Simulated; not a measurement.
# Charge state +1 of N_Si in Si (Fd-3m), part 2 of 2

One charge state (+1) of a substitutional impurity in Si (Fd-3m), run in a cell of 64 host atoms with 1 Si taken out and 1 N put in.

Plane-wave PAW DFT, PBE; relaxation and single points of a defect supercell at fixed charge in a uniform background.

So far: The structure; Geometry, PBE.

## 3. Single point on the relaxed structure

Level of this step: plane-wave PAW DFT, PBE; single point of a charged defect supercell on the structure relaxed with PBE; PAW set soft_1.

Defect states can disperse in a cell of this size, so the energy is taken again at a 2×2×2 shifted mesh, on the relaxed structure. This run also reports how far each state near the gap is spread.

The sampling is now a 2×2×2 shifted mesh.

The input, qp1.point/input.yaml:

```yaml
crystal:
  checkpoint: "../qp1.relax_smeared.run"
  host: checkpoint
total_charge: 1
basis:
  ecutwfc: 420
  xc_grid: 2
hamiltonian:
  xc: pbe
  pseudopotentials: { kind: paw, paw: { folder: soft_1 } }
kpoints:
  mp_grid: { grid: [2, 2, 2], shift: [0.5, 0.5, 0.5] }
scf:
  occupations: { method: fermi_dirac, width: 0.01 }
  max_iter: 100
output:
  forces: true
  eigenvalues: true
  charged_corrections:
    epsilon: 12.98
    static_epsilon: 12.98
    defect_position: [0.5, 0.5, 0.5]
  eigenstates: { localisation: true }
  populations: true
  band_densities: [{ bands: [v1, v1] }, { bands: [c1, c1] }]
  write_density: true
  write_potential: true
  volumetric_format: npy
checkpoint:
  read: "../qp1.relax_smeared.run"
  write: "../qp1.point.run"
  compress: false
  write_wavefunctions: false
  write_every: 100000
```

Command:

```bash
> dft run input.yaml --threads 4 --pin off --max-ram 7536MiB --backend cpu --events-out ev --progress --plain --runs-dir out
```

Numbers of over 12 decimals in the logs are rounded to 6 here.

The log of the run:

```text
[...]
crystal.checkpoint: the structure is that of <dir>, a `relax` run, at its step 15: its result, under pbe at a charge of 1 e; 64 atoms read, 0 with a starting moment; crystal.structure_sha256 for this input is
[...]
Crystal: 64 atoms, lattice volume = 1309.010 Å³
Basis set: ecut = 420 eV, 25677 PW (Γ), exchange–correlation on 150×150×150 points (8 copies of the dense FFT grid, shifted against one another)
Bands: 192, of which v1, the nominal top of the filled ones, is band 128 counted from 1 (127 counted from 0)
Symmetry: 1 space group operations
[...]
k-points: 4 of 8 (time reversal used)
[...]
Stability of the state it starts from, as read at its close in the unpolarized treatment: not read negative (Ritz values of 1 − χ₀K, real part plus size of imaginary part, from 1.1 to 2.2, by its mixing steps under no symmetry)
[...]
iter 1 solved again at ethr=4.17e-4 eV; its pass at ethr=3.10e-3 eV (dr2=1.07e0 eV) is discarded
[...]
SCF iter   7: F=-40444.375444 eV  HF=-40444.375444 eV  |F-HF|=4.09e-8  |Δ(HF+E_count)|=   2.18e-6  Δρ=1.79e-6  dr2=6.94e-8  ethr=3.91e-11  ⟨swp⟩=19.2  Hψ=7736  notcnv=0
SCF 1 converged in 7 iterations: F = -40444.375444 eV  dr2 = 6.94e-8
[...]
SCF converged after 7 iterations
Free energy (F): -40444.375444 eV
[...]
Internal energy: -40444.375444 eV  (E = F + TS)
E sigma→0 (E₀):  -40444.375444 eV
Fermi energy:    5.954237 eV
[...]
--- Forces (eV/Å), atoms counted from 1 ---
  atom   1  Si    -0.16238868    -0.16668536     0.16397318
  atom   2  Si    -0.08493266    -0.18645208     0.19505508
  [... 9 atoms left out ...]
  atom  12  Si    -0.23049985    -0.23370014    -0.27922900
  [... 3 atoms left out ...]
  atom  16  Si     0.08775043     0.08692507    -0.08321794
  [... 6 atoms left out ...]
  atom  23  Si     0.16410617     0.12785734    -0.12636310
  [... 3 atoms left out ...]
  atom  27  Si    -0.23139532     0.28114489     0.23427654
  [... 10 atoms left out ...]
  atom  38  Si     0.12296207     0.16444680    -0.12601531
  [... 3 atoms left out ...]
  atom  42  Si     0.28133746    -0.23594494     0.23517564
  [... 14 atoms left out ...]
  atom  57  N     -0.22926482    -0.22538553     0.21918103
  atom  58  Si    -0.47817116    -0.11796842     0.20395414
  atom  59  Si    -0.11466913    -0.48170305     0.20384298
  [... 1 atom left out ...]
  atom  61  Si     0.12472909     0.12798342    -0.15985972
  [... 3 atoms left out ...]
  max |Σ_I F_I| component: 2.66e-5 eV/Å
--- Charged-cell corrections in eV (Makov–Payne, q = +1.000 e, ε = 12.980) ---
[...]
E_corr1          = +0.143870  (monopole, q²α_M/2εL)
[...]
--- Band table (eV) ---
[...]
[... further k-points left out ...]
--- Löwdin populations: 64 sites ---
  site symbol       q [e]
     0     Si      3.9543
     1     Si      3.9542
  [... 9 atoms left out ...]
    11     Si      3.9646
  [... 3 atoms left out ...]
    15     Si      3.6912
  [... 6 atoms left out ...]
    22     Si      3.6765
  [... 3 atoms left out ...]
    26     Si      3.9646
  [... 10 atoms left out ...]
    37     Si      3.6763
  [... 3 atoms left out ...]
    41     Si      3.9647
  [... 14 atoms left out ...]
    56      N      5.6456
    57     Si      3.9658
    58     Si      3.9658
  [... 1 atom left out ...]
    60     Si      3.6761
  [... 3 atoms left out ...]
  spilling = 0.009283 (of n_electrons = 256.000000)
--- Band densities, each state counted as filled ---
  window                                       electrons  max residual (eV)  cut levels
  bands: [v1, v1]                               2.000000             1.6e-9           0
  bands: [c1, c1]                               2.000000             2.0e-4           0
```

The job ended after 58 s (4 threads of Arm Neoverse V2, shared host; peak memory 4.3 GiB; 3.7 min of CPU time).

Under PBE at a 2×2×2 shifted mesh the largest force component on this structure is 0.49 eV/Å, so it isn't at rest in these settings.

From eigenstates.tsv, first k-point; energies on the run's zero. The participation number counts the atoms that a state is spread over, of 64; bands count from 0.

```tsv
spin	band	energy (eV)	occupation	participation	largest share on	share
both	122	4.960	2.00	48.8	Si53	0.04
both	123	5.129	2.00	45.2	Si1	0.05
both	124	5.202	2.00	45.3	Si1	0.06
both	125	5.303	2.00	52.9	Si41	0.03
both	126	5.607	2.00	58.5	Si41	0.02
both	127	5.755	2.00	58.7	Si49	0.03
both	128	6.159	0.00	21.9	Si16	0.10
both	129	6.838	0.00	56.8	Si16	0.04
both	130	6.878	0.00	57.1	Si51	0.03
both	131	7.000	0.00	52.1	Si61	0.06
both	132	7.243	0.00	55.6	Si16	0.04
```

Under PBE at the first k-point of a 2×2×2 shifted mesh, the highest filled state is spread over 59 of 64 atoms, and the lowest empty one, 0.40 eV above it, is spread over 22 of 64 atoms.

Valence electrons by atom (Löwdin), nearest atoms first, with the excess over far atoms of the same element, which can also hold differences between inequivalent host sites (the log counts sites from 0):

```tsv
atom	distance from the centre (Å)	electrons	excess
N57	0.06	5.646	-
Si16	2.02	3.691	-0.256
Si61	2.05	3.676	-0.271
Si23	2.05	3.676	-0.271
Si38	2.06	3.676	-0.271
Si27	3.74	3.965	0.017
Si42	3.74	3.965	0.018
Si12	3.74	3.965	0.017
```

Smooth density of the highest filled band in the ac plane at fractional y = 0.500, through the centre, with atoms of Si and N within 0.45 Å of it.

Ten steps, logarithmic in the rise over the least value, from '0' (0.00 × 1e-2 Å⁻³) to '9' (1.33 × 1e-2 Å⁻³), each cell a mean:
```
4554310001234456777531000122334
5665431012344567887533211234444
4555443234555556665555543344443
2334454455554333444677764454432
0112455556553211114688865554321
0001345445442110013577655654210
0012234445543210012345456764200
2234444556665321123334577764332
4455443456665421123444566555665
6565532234554333223333333346887
6666431112222478632211101257898
5666421001101589752100000146786
6776420001221367863111000124555
7776433222333224543343222333345
6665566544454311124566544454445
3334678765554310125677655655433
0124688865554210124677655654311
0013577545653100012455444442100
0012344567764100011233445432100
1234444577654332233344455543321
3345544455555665555543334445554
5455543222457887666543112346666
5554432101367998666542100245676
4444210000246776566531000124565
```
Columns run along a (10.9 Å), rows up along c (10.9 Å). Atoms in or near the plane, at fractional coordinates: Si at (0.00, 0.00), Si at (0.26, 0.26), Si at (0.00, 0.50), Si at (0.26, 0.74), Si at (0.50, 0.00), Si at (0.74, 0.26), N at (0.50, 0.50), Si at (0.74, 0.74).

Smooth density of the lowest empty band in the ac plane at fractional y = 0.500, through the centre, with atoms of Si and N within 0.45 Å of it.

Ten steps, logarithmic in the rise over the least value, from '_' (0.00 Å⁻³) to '@' (0.17 Å⁻³), each cell a mean:
```
::::::..______________________________________________....::::
::::............________________________________..........::::
........::::::..______________________________....::::::......
____..::------::..____________________________..::----::::..__
____..::::----::..____________________________..::--::::....__
______....::::..__..____________________________..::......____
________________________....::::::::..________________________
______________..____..::----------------..______..____________
__________________..::==================--::__________________
__________________::--==++==::..::--======--..________________
________________..--======::++##**--::====--::..______________
________________..--====::--%%@@@@**..--==--::..______________
________________..--====::--##@@%%**..--==--::..______________
________________..::======::--++==::--====--::________________
__________________..--==++==--::::--======--..________________
____________________::--================--..__________________
______________..______..::------------::..____________________
________......____________............____________....________
____....::::::..__..__________________________..::::::....____
____..::::----::..____________________________..::----::....__
__....::::--::..______________________________..::::::::::..__
........::::....________________________________....::::......
::::::........____________________________________........::::
..::::..______________________________________________....::::
```
Columns run along a (10.9 Å), rows up along c (10.9 Å). Atoms in or near the plane, at fractional coordinates: Si at (0.00, 0.00), Si at (0.26, 0.26), Si at (0.00, 0.50), Si at (0.26, 0.74), Si at (0.50, 0.00), Si at (0.74, 0.26), N at (0.50, 0.50), Si at (0.74, 0.74).

Valence density in the ac plane at fractional y = 0.500, through the centre, with atoms of Si and N within 0.45 Å of it. It is the smooth field of the valence electrons, not physical close to the nuclei.

Ten steps, logarithmic in the rise over the least value, from '0' (0.0 e/Å³) to '9' (3.2 e/Å³), each cell a mean:
```
4454310000134554455321000123454
5554321111234555554322111223455
4443332223333444443333322333344
2223344444443222223344444433322
0112345555543210112345555543210
0012345444543100012345434543100
0012355434543210012355444543210
1123445555543211123455555543211
3333344444444322233444444433333
4444332223333444444333322233444
5554321111234578865322111123455
3454310000124689985321000123554
4554311001124689985321000123554
5554321112233567764332211233455
4443333333443334433343333333344
2223344455543322223445554443322
0112455545543210112455545543210
0012355434543100012345434543200
0012345445543100012345444543210
1122345555443211122345555443211
3333333344333333333334443333333
4444322222233444444332222233444
5554321001234555554321000123455
3454310000134543455321000123454
```
Columns run along a (10.9 Å), rows up along c (10.9 Å). Atoms in or near the plane, at fractional coordinates: Si at (0.00, 0.00), Si at (0.26, 0.26), Si at (0.00, 0.50), Si at (0.26, 0.74), Si at (0.50, 0.00), Si at (0.74, 0.26), N at (0.50, 0.50), Si at (0.74, 0.74).

From the caveats of place-levels on the PBE run of this state at a 2×2×2 shifted mesh, each cut to its opening words:

- charge +1: it parts from the run at its places by a charge that spreads by about 2.4 Å along one vector (1.9 Å or more is wide), by the spins about the atoms, where the [...]
- charge +1: its alignment with the host at atomic sites is doubtful: the mean over the far sites moves by -0.0576 eV from their farther parts to their nearer, more than [...]

## 4. Results

| Quantity | Value |
| --- | --- |
| charge | +1 |
| total moment | none, the run has no spin polarisation |
| energy gained in the first finished relaxation of this state as set up | 1.66 eV, from the randomly displaced start |
| largest displacement from the ideal sites | 0.34 Å |
| neighbours of N57 | Si 2.03, Si 2.03, Si 2.03, Si 2.08, Si 3.74, Si 3.74, Si 3.74, Si 3.77, Si 3.77, Si 3.77, Si 3.77, Si 3.77, Si 3.77, Si 3.79 Å |
| move of N57 off its site | 0.06 Å |
| highest filled state at the first k-point | spread over 59 of 64 atoms |
| lowest empty state at the first k-point | 0.40 eV above it, spread over 22 of 64 atoms |

In words: At charge +1 the cell relaxes by 1.66 eV from its start (a figure that depends in part on that start) in its first finished relaxation; after the last one (PBE) atoms stand up to 0.34 Å from the ideal sites; at the first k-point the highest filled state is spread over 59 of 64 atoms and the lowest empty one lies 0.40 eV above it. place-levels (PBE) holds charge +1 at 0 μB (lowest) and 2 μB (0.35 eV over the lowest). The energy fell by 1.662 eV from the randomly displaced start; against the sites as typed, Si16 ends farthest off, by 0.34 Å, once the mean shift is taken out. Against a neutral run at the same places, place-levels reads the difference in charge as wide (2.38 Å where it is widest against the cell, wide from 1.89 Å); the carrier so read can be that of either run. What this leaves open: PBE makes the gap too small and tends to spread out bound carriers; force components of up to 0.49 eV/Å remain in a run at the final settings.

[Logs are printed without paths, hosts, clocks, repeated set-up lines and the standing remarks that a program may print on its own settings, such as how far it seeks lower states.]

[Hosts, paths, dates, database ids (printed as entryN), source tags and the programs' standing remarks are cut or masked in the printed files.]

[A defect's name tells the site on which it was built; relaxed atoms can leave that site.]

[For some hosts the program warned that the k-mesh of the response run may be too coarse for force constants and the static dielectric constant; such warnings are not shown here.]
